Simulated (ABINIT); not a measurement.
# CdSe (Cadmoselite): G0W0 with ABINIT, start to end

Wanted: ground state, empty states, screening and self-energy for CdSe (Cadmoselite).

Main program and level: ABINIT 10.8.3; PBE and many-body steps on it, plane waves.

Report form: the programs' logs are mostly left out.

The database entry behind the starting cell differs from later determinations by our own check (inner coordinate of an old entry), so it need not match the best structure at ambient conditions.

**1. Starting point**

Symmetry: P6_3mc, No. 186, hexagonal system. Conventional cell: a = 4.300 Å, b = 4.300 Å, c = 7.020 Å, α = 90.00°, β = 90.00°, γ = 120.00°. Nearest to Cd lie 4 Se at 2.61 to 2.70 Å. Se has 4 Cd at 2.61 to 2.70 Å nearest. Farther neighbours and most contacts between anions are not listed.

The cell and positions come from the Crystallography Open Database and are kept as given unless a step says otherwise.

**2. Ground state**

This step: ABINIT 10.8.3; DFT, PBE with spin-orbit coupling, plane waves, norm-conserving pseudopotentials.

The ground-state density comes first.

The input, run.abi:

```
acell 3*1.0 Angstrom
rprim 
  4.300000000016 -0.000000000004 0.000000000000
  -2.150000000005 3.723909236288 0.000000000000
  0.000000000000 0.000000000000 7.020000000000
ntypat 2
znucl 48 34
natom 4
typat 1 1 2 2
xred 
  0.333333333333 0.666666666667 0.000000000000
  0.666666666667 0.333333333333 0.500000000000
  0.333333333333 0.666666666667 0.385000000000
  0.666666666667 0.333333333333 0.885000000000
pp_dirpath "pseudos"
pseudos "Cd.upf, Se.upf"
ecut 48
nspinor 2
ngkpt 3 3 2
nshiftk 1
shiftk 0 0 0
kptopt 1
chksymbreak 0
nband 100
occopt 1
tolvrs 1e-08
nstep 60
prtwf 0
optforces 0
optstress 0
indata_prefix "in"
outdata_prefix "out"
tmpdata_prefix "tmp"
```

Command:

```sh
$ OMP_NUM_THREADS=1 mpirun -n 4 abinit run.abi > log
```

Run time: 6.6 min. Hardware: 4 MPI ranks of Intel Xeon 6975P-C (Granite Rapids), shared host; peak memory 0.84 GiB.

Numbers from this step:

```yaml
total_energy: -27940.7682 eV
gap: 0.5625 eV
k_of_the_valence_top: 0, 0, 0
k_of_the_conduction_bottom: 0, 0, 0
least_direct_gap: 0.5625 eV
```

The gap is direct, at Γ.

**3. Bands along the symmetry lines**

Levels along a band path, at the cheap level, show where the edges lie and whether the meshes to come will hold them.

The input, run.abi:

```
acell 3*1.0 Angstrom
rprim 
  4.300000000016 -0.000000000004 0.000000000000
  -2.150000000005 3.723909236288 0.000000000000
  0.000000000000 0.000000000000 7.020000000000
ntypat 2
znucl 48 34
natom 4
typat 1 1 2 2
xred 
  0.333333333333 0.666666666667 0.000000000000
  0.666666666667 0.333333333333 0.500000000000
  0.333333333333 0.666666666667 0.385000000000
  0.666666666667 0.333333333333 0.885000000000
pp_dirpath "pseudos"
pseudos "Cd.upf, Se.upf"
ecut 48
nspinor 2
iscf -2
irdden 1
kptopt 0
nkpt 39
kpt 
  0.00000000 0.00000000 0.00000000
  0.12500000 0.00000000 0.00000000
  0.25000000 0.00000000 0.00000000
  0.37500000 0.00000000 0.00000000
  0.50000000 0.00000000 0.00000000
  0.45833333 0.08333333 0.00000000
  0.41666666 0.16666666 0.00000000
  0.37500000 0.25000000 0.00000000
  0.33333333 0.33333333 0.00000000
  0.25000000 0.25000000 0.00000000
  0.16666666 0.16666666 0.00000000
  0.08333333 0.08333333 0.00000000
  0.00000000 0.00000000 0.00000000
  0.00000000 0.00000000 0.12500000
  0.00000000 0.00000000 0.25000000
  0.00000000 0.00000000 0.37500000
  0.00000000 0.00000000 0.50000000
  0.12500000 0.00000000 0.50000000
  0.25000000 0.00000000 0.50000000
  0.37500000 0.00000000 0.50000000
  0.50000000 0.00000000 0.50000000
  0.45833333 0.08333333 0.50000000
  0.41666666 0.16666666 0.50000000
  0.37500000 0.25000000 0.50000000
  0.33333333 0.33333333 0.50000000
  0.25000000 0.25000000 0.50000000
  0.16666666 0.16666666 0.50000000
  0.08333333 0.08333333 0.50000000
  0.00000000 0.00000000 0.50000000
  0.50000000 0.00000000 0.50000000
  0.50000000 0.00000000 0.37500000
  0.50000000 0.00000000 0.25000000
  0.50000000 0.00000000 0.12500000
  0.50000000 0.00000000 0.00000000
  0.33333333 0.33333333 0.50000000
  0.33333333 0.33333333 0.37500000
  0.33333333 0.33333333 0.25000000
  0.33333333 0.33333333 0.12500000
  0.33333333 0.33333333 0.00000000
istwfk *1
nband 104
nbdbuf 6
tolwfr 1e-08
nstep 40
prtwf 0
prtvol 0
indata_prefix "in"
outdata_prefix "out"
tmpdata_prefix "tmp"
```

Wall time 14 min (4 MPI ranks); peak memory 1.9 GiB.

Numbers from this step:

```
gap                        : 0.5625 eV
k of the valence top       : 0, 0, 0
k of the conduction bottom : 0, 0, 0
least direct gap           : 0.5625 eV
```

The gap is 0.562 eV, as in the run before at this level.

The electronic bands at the labelled points (eV, zero at the top of the highest filled band):

```
    point  band 85  band 86  band 87  band 88  band 89  band 90  band 91  band 92
        Γ    -0.01    -0.01     0.00     0.00     0.56     0.56     1.97     1.97
  halfway    -0.67    -0.66    -0.46    -0.44     2.48     2.49     3.28     3.32
        M    -1.39    -1.39    -0.93    -0.93     3.08     3.08     3.18     3.18
  halfway    -1.63    -1.53    -1.44    -1.36     3.77     3.82     4.11     4.14
        K    -1.96    -1.92    -1.81    -1.81     4.24     4.24     4.51     4.69
  halfway    -0.92    -0.92    -0.66    -0.63     2.93     2.93     3.91     3.97
        Γ    -0.01    -0.01     0.00     0.00     0.56     0.56     1.97     1.97
  halfway    -0.34    -0.34    -0.11    -0.11     1.60     1.60     2.08     2.08
        A    -0.38    -0.38    -0.38    -0.38     2.20     2.20     2.20     2.20
  halfway    -1.03    -1.03    -1.02    -1.02     3.24     3.24     3.27     3.27
        L    -1.37    -1.37    -1.37    -1.37     2.85     2.85     2.85     2.85
  halfway    -1.27    -1.27    -1.21    -1.21     3.33     3.33     3.39     3.39
        H    -1.21    -1.21    -1.15    -1.15     3.62     3.62     3.68     3.68
  halfway    -1.38    -1.38    -1.27    -1.27     3.59     3.59     3.67     3.67
        A    -0.38    -0.38    -0.38    -0.38     2.20     2.20     2.20     2.20
jump to L    -1.37    -1.37    -1.37    -1.37     2.85     2.85     2.85     2.85
  halfway    -1.26    -1.26    -1.05    -1.05     2.69     2.69     3.22     3.22
        M    -1.39    -1.39    -0.93    -0.93     3.08     3.08     3.18     3.18
jump to H    -1.21    -1.21    -1.15    -1.15     3.62     3.62     3.68     3.68
  halfway    -1.58    -1.57    -1.52    -1.52     4.08     4.19     4.23     4.23
        K    -1.96    -1.92    -1.81    -1.81     4.24     4.24     4.51     4.69
```

**4. Empty states on the mesh, 3×3×2 mesh, 194 bands**

The sums over transitions need many empty states on a uniform mesh; this step solves for them.

The input, run.abi:

```
acell 3*1.0 Angstrom
rprim 
  4.300000000016 -0.000000000004 0.000000000000
  -2.150000000005 3.723909236288 0.000000000000
  0.000000000000 0.000000000000 7.020000000000
ntypat 2
znucl 48 34
natom 4
typat 1 1 2 2
xred 
  0.333333333333 0.666666666667 0.000000000000
  0.666666666667 0.333333333333 0.500000000000
  0.333333333333 0.666666666667 0.385000000000
  0.666666666667 0.333333333333 0.885000000000
pp_dirpath "pseudos"
pseudos "Cd.upf, Se.upf"
ecut 48
nspinor 2
ngkpt 3 3 2
nshiftk 1
shiftk 0 0 0
kptopt 1
chksymbreak 0
iscf -2
irdden 1
istwfk *1
nband 194
nbdbuf 16
tolwfr 1e-09
nstep 60
prtvol 0
indata_prefix "in"
outdata_prefix "out"
tmpdata_prefix "tmp"
```

Run time: 8.3 min. Hardware: 4 MPI ranks; peak memory 0.89 GiB.

This step gave:

```yaml
gap: 0.5625 eV
k_of_the_valence_top: 0, 0, 0
k_of_the_conduction_bottom: 0, 0, 0
least_direct_gap: 0.5625 eV
k_points_computed: 6
lowest_point_of_the_top_converged_band_above_the_valence_top: 26.02 eV
```

On this mesh the gap is 0.562 eV.

**5. Screening, 3×3×2 mesh, 178 bands, screening to 81.6 eV**

The RPA dielectric matrix is built and inverted for each q.

This step: RPA screening on PBE with spin-orbit coupling, plane waves, norm-conserving pseudopotentials.

Edit run.abi of step 4 so:

```diff
@@ -23,10 +23,11 @@
 chksymbreak 0
-iscf -2
-irdden 1
 istwfk *1
-nband 194
-nbdbuf 16
-tolwfr 1e-09
-nstep 60
-prtvol 0
+occopt 1
+irdwfk 1
+optdriver 3
+nband 178
+ecuteps 3
+inclvkb 0
+awtr 1
+symchi 1
 indata_prefix "in"
```

Elapsed: 2.7 min, on 4 MPI ranks; peak memory 4.5 GiB.

This step gave:

```
ε∞ with local fields, on this mesh, along the program's q direction : 73.73
the same without local fields                                       : 77.43
plasma frequency                                                    : 32.85 eV
plane waves in the screening matrix                                 : 197
```

Local fields lower ε∞ by 5 %. On a Γ-centred mesh this coarse the value itself is usually too large, while a short band sum pulls it down.

**6. Self-energy, 3×3×2 mesh, 178 bands, screening to 81.6 eV**

The self-energy is evaluated for the states that the input lists, and the levels follow from it, in one-shot runs by the linearised quasiparticle equation.

This step: G0W0 on PBE with spin-orbit coupling, plane waves, norm-conserving pseudopotentials.

Edit run.abi of step 5 so:

```diff
@@ -26,8 +26,15 @@
 irdwfk 1
-optdriver 3
+optdriver 4
 nband 178
+gwcalctyp 0
+ecutsigx 48
+symsigma 0
+nkptgw 1
+kptgw 
+  0.0000000000 0.0000000000 0.0000000000
+bdgw 
+  85 92
 ecuteps 3
-inclvkb 0
-awtr 1
-symchi 1
+irdscr 1
+ppmodel 1
 indata_prefix "in"
```

It took 51 s on 4 MPI ranks; peak memory 5.2 GiB; 3.4 min of CPU time.

Numbers from this step:

| Property | Result |
| --- | --- |
| G0W0 gap on the points computed | 1.068 eV |
| starting gap on the mesh | 0.5625 eV |
| k of the valence top | 0, 0, 0 |
| k of the conduction bottom | 0, 0, 0 |
| Z at the valence top | 0.799 |
| Z at the conduction bottom | 0.819 |
| least direct G0W0 gap on the computed points | 1.068 eV |

The gap on the mesh goes from 0.56 eV to 1.07 eV, a correction of +0.51 eV.

Limits: finite bands, cutoff and mesh; screening head approximate; coarse k mesh. v1 is the top filled band, c1 the lowest empty one. The levels before and after the correction (eV, zero at the valence-band top of each column):

```
           conduction bottom  valence top
Kohn-Sham               0.56         0.00
     G0W0               1.07         0.00
```

```csv
,level,energy (eV)
Kohn-Sham,Γ v4-v3,-0.007
Kohn-Sham,Γ v2-v1,0.000
Kohn-Sham,Γ c1-c2,0.562
Kohn-Sham,Γ c3-c4,1.971
G0W0,Γ v4-v3,0.000
G0W0,Γ v2-v1,-0.023
G0W0,Γ c1-c2,1.068
G0W0,Γ c3-c4,2.624
```

**7. Where the time went**

Times are wall times on 4 MPI ranks of Intel Xeon 6975P-C (Granite Rapids), shared host, good to a factor of about two.

| step | time | share | memory (GiB) |
| --- | --- | --- | --- |
| ground state | 6.6 min | 21 % | 0.84 |
| bands along the symmetry lines | 14 min | 43 % | 1.9 |
| empty states on the mesh | 8.3 min | 26 % | 0.89 |
| screening | 2.7 min | 8 % | 4.5 |
| self-energy | 51 s | 3 % | 5.2 |

**8. Results**

| Property | Result |
| --- | --- |
| PBE gap | 0.56 eV, direct |
| G0W0 gap on the mesh | 1.07 eV |
| GW settings | 3×3×2 mesh, 178 bands, screening to 81.6 eV, Godby-Needs plasmon pole |
| known limits | not at the basis limit; mesh may overstate the screening; screening head approximate; coarse k mesh |

**Reading.** G0W0 moves the gap on the mesh from 0.56 eV to 1.07 eV (+0.51 eV), with Z of 0.80 and 0.82 at the edges. Local fields lower the RPA ε∞ on this mesh from 77.43 to 73.73; a Γ-centred mesh this coarse tends to raise both, most where the direct gap is narrow, while a short band sum lowers them. Only 1 of the mesh's irreducible points was corrected, so a valley elsewhere could overtake. The dearest step here is «bands along the symmetry lines». Bands and cutoff are finite, so the gap is not at the basis limit. The miss can reach some tenths of an eV and take either sign; the mesh is an error of its own. In the G0W0 run levels were corrected at 1 k point alone, so a gap called «on the mesh» is the least over those, and an edge elsewhere would be missed. The 3×3×2 mesh is coarse for this cell, which bears on the long-range parts of exchange and screening. The RPA ε∞ on this mesh reaches over 25; with a narrow direct gap a coarse mesh can overstate it, and the correction is then too small. The long-wavelength limit of the screening leaves out the non-local commutator, which shifts ε∞.

[Paths, hosts, dates, memory and timing lines, banners, echoed tables and standing remarks are left out of the program output.]

[Logs are printed without paths, hosts, clocks, repeated set-up lines and the standing remarks that a program may print on its own settings, such as how far it seeks lower states.]

[Runs of the session that timed out or met a known fault of the program may be left out.]

[Hosts, paths, dates, database ids (printed as entryN), source tags and the programs' standing remarks are cut or masked in the printed files.]

[G0W0 gaps are taken among the corrected bands and points alone; a level outside them can change the order at an edge.]

[Where the unnamed code stands beside ABINIT at settings called matched, ABINIT's density can come from a denser mesh and the files from another edition; pairs whose starting gaps differed by over 0.03 eV were left out, so agreement reads better than it is.]
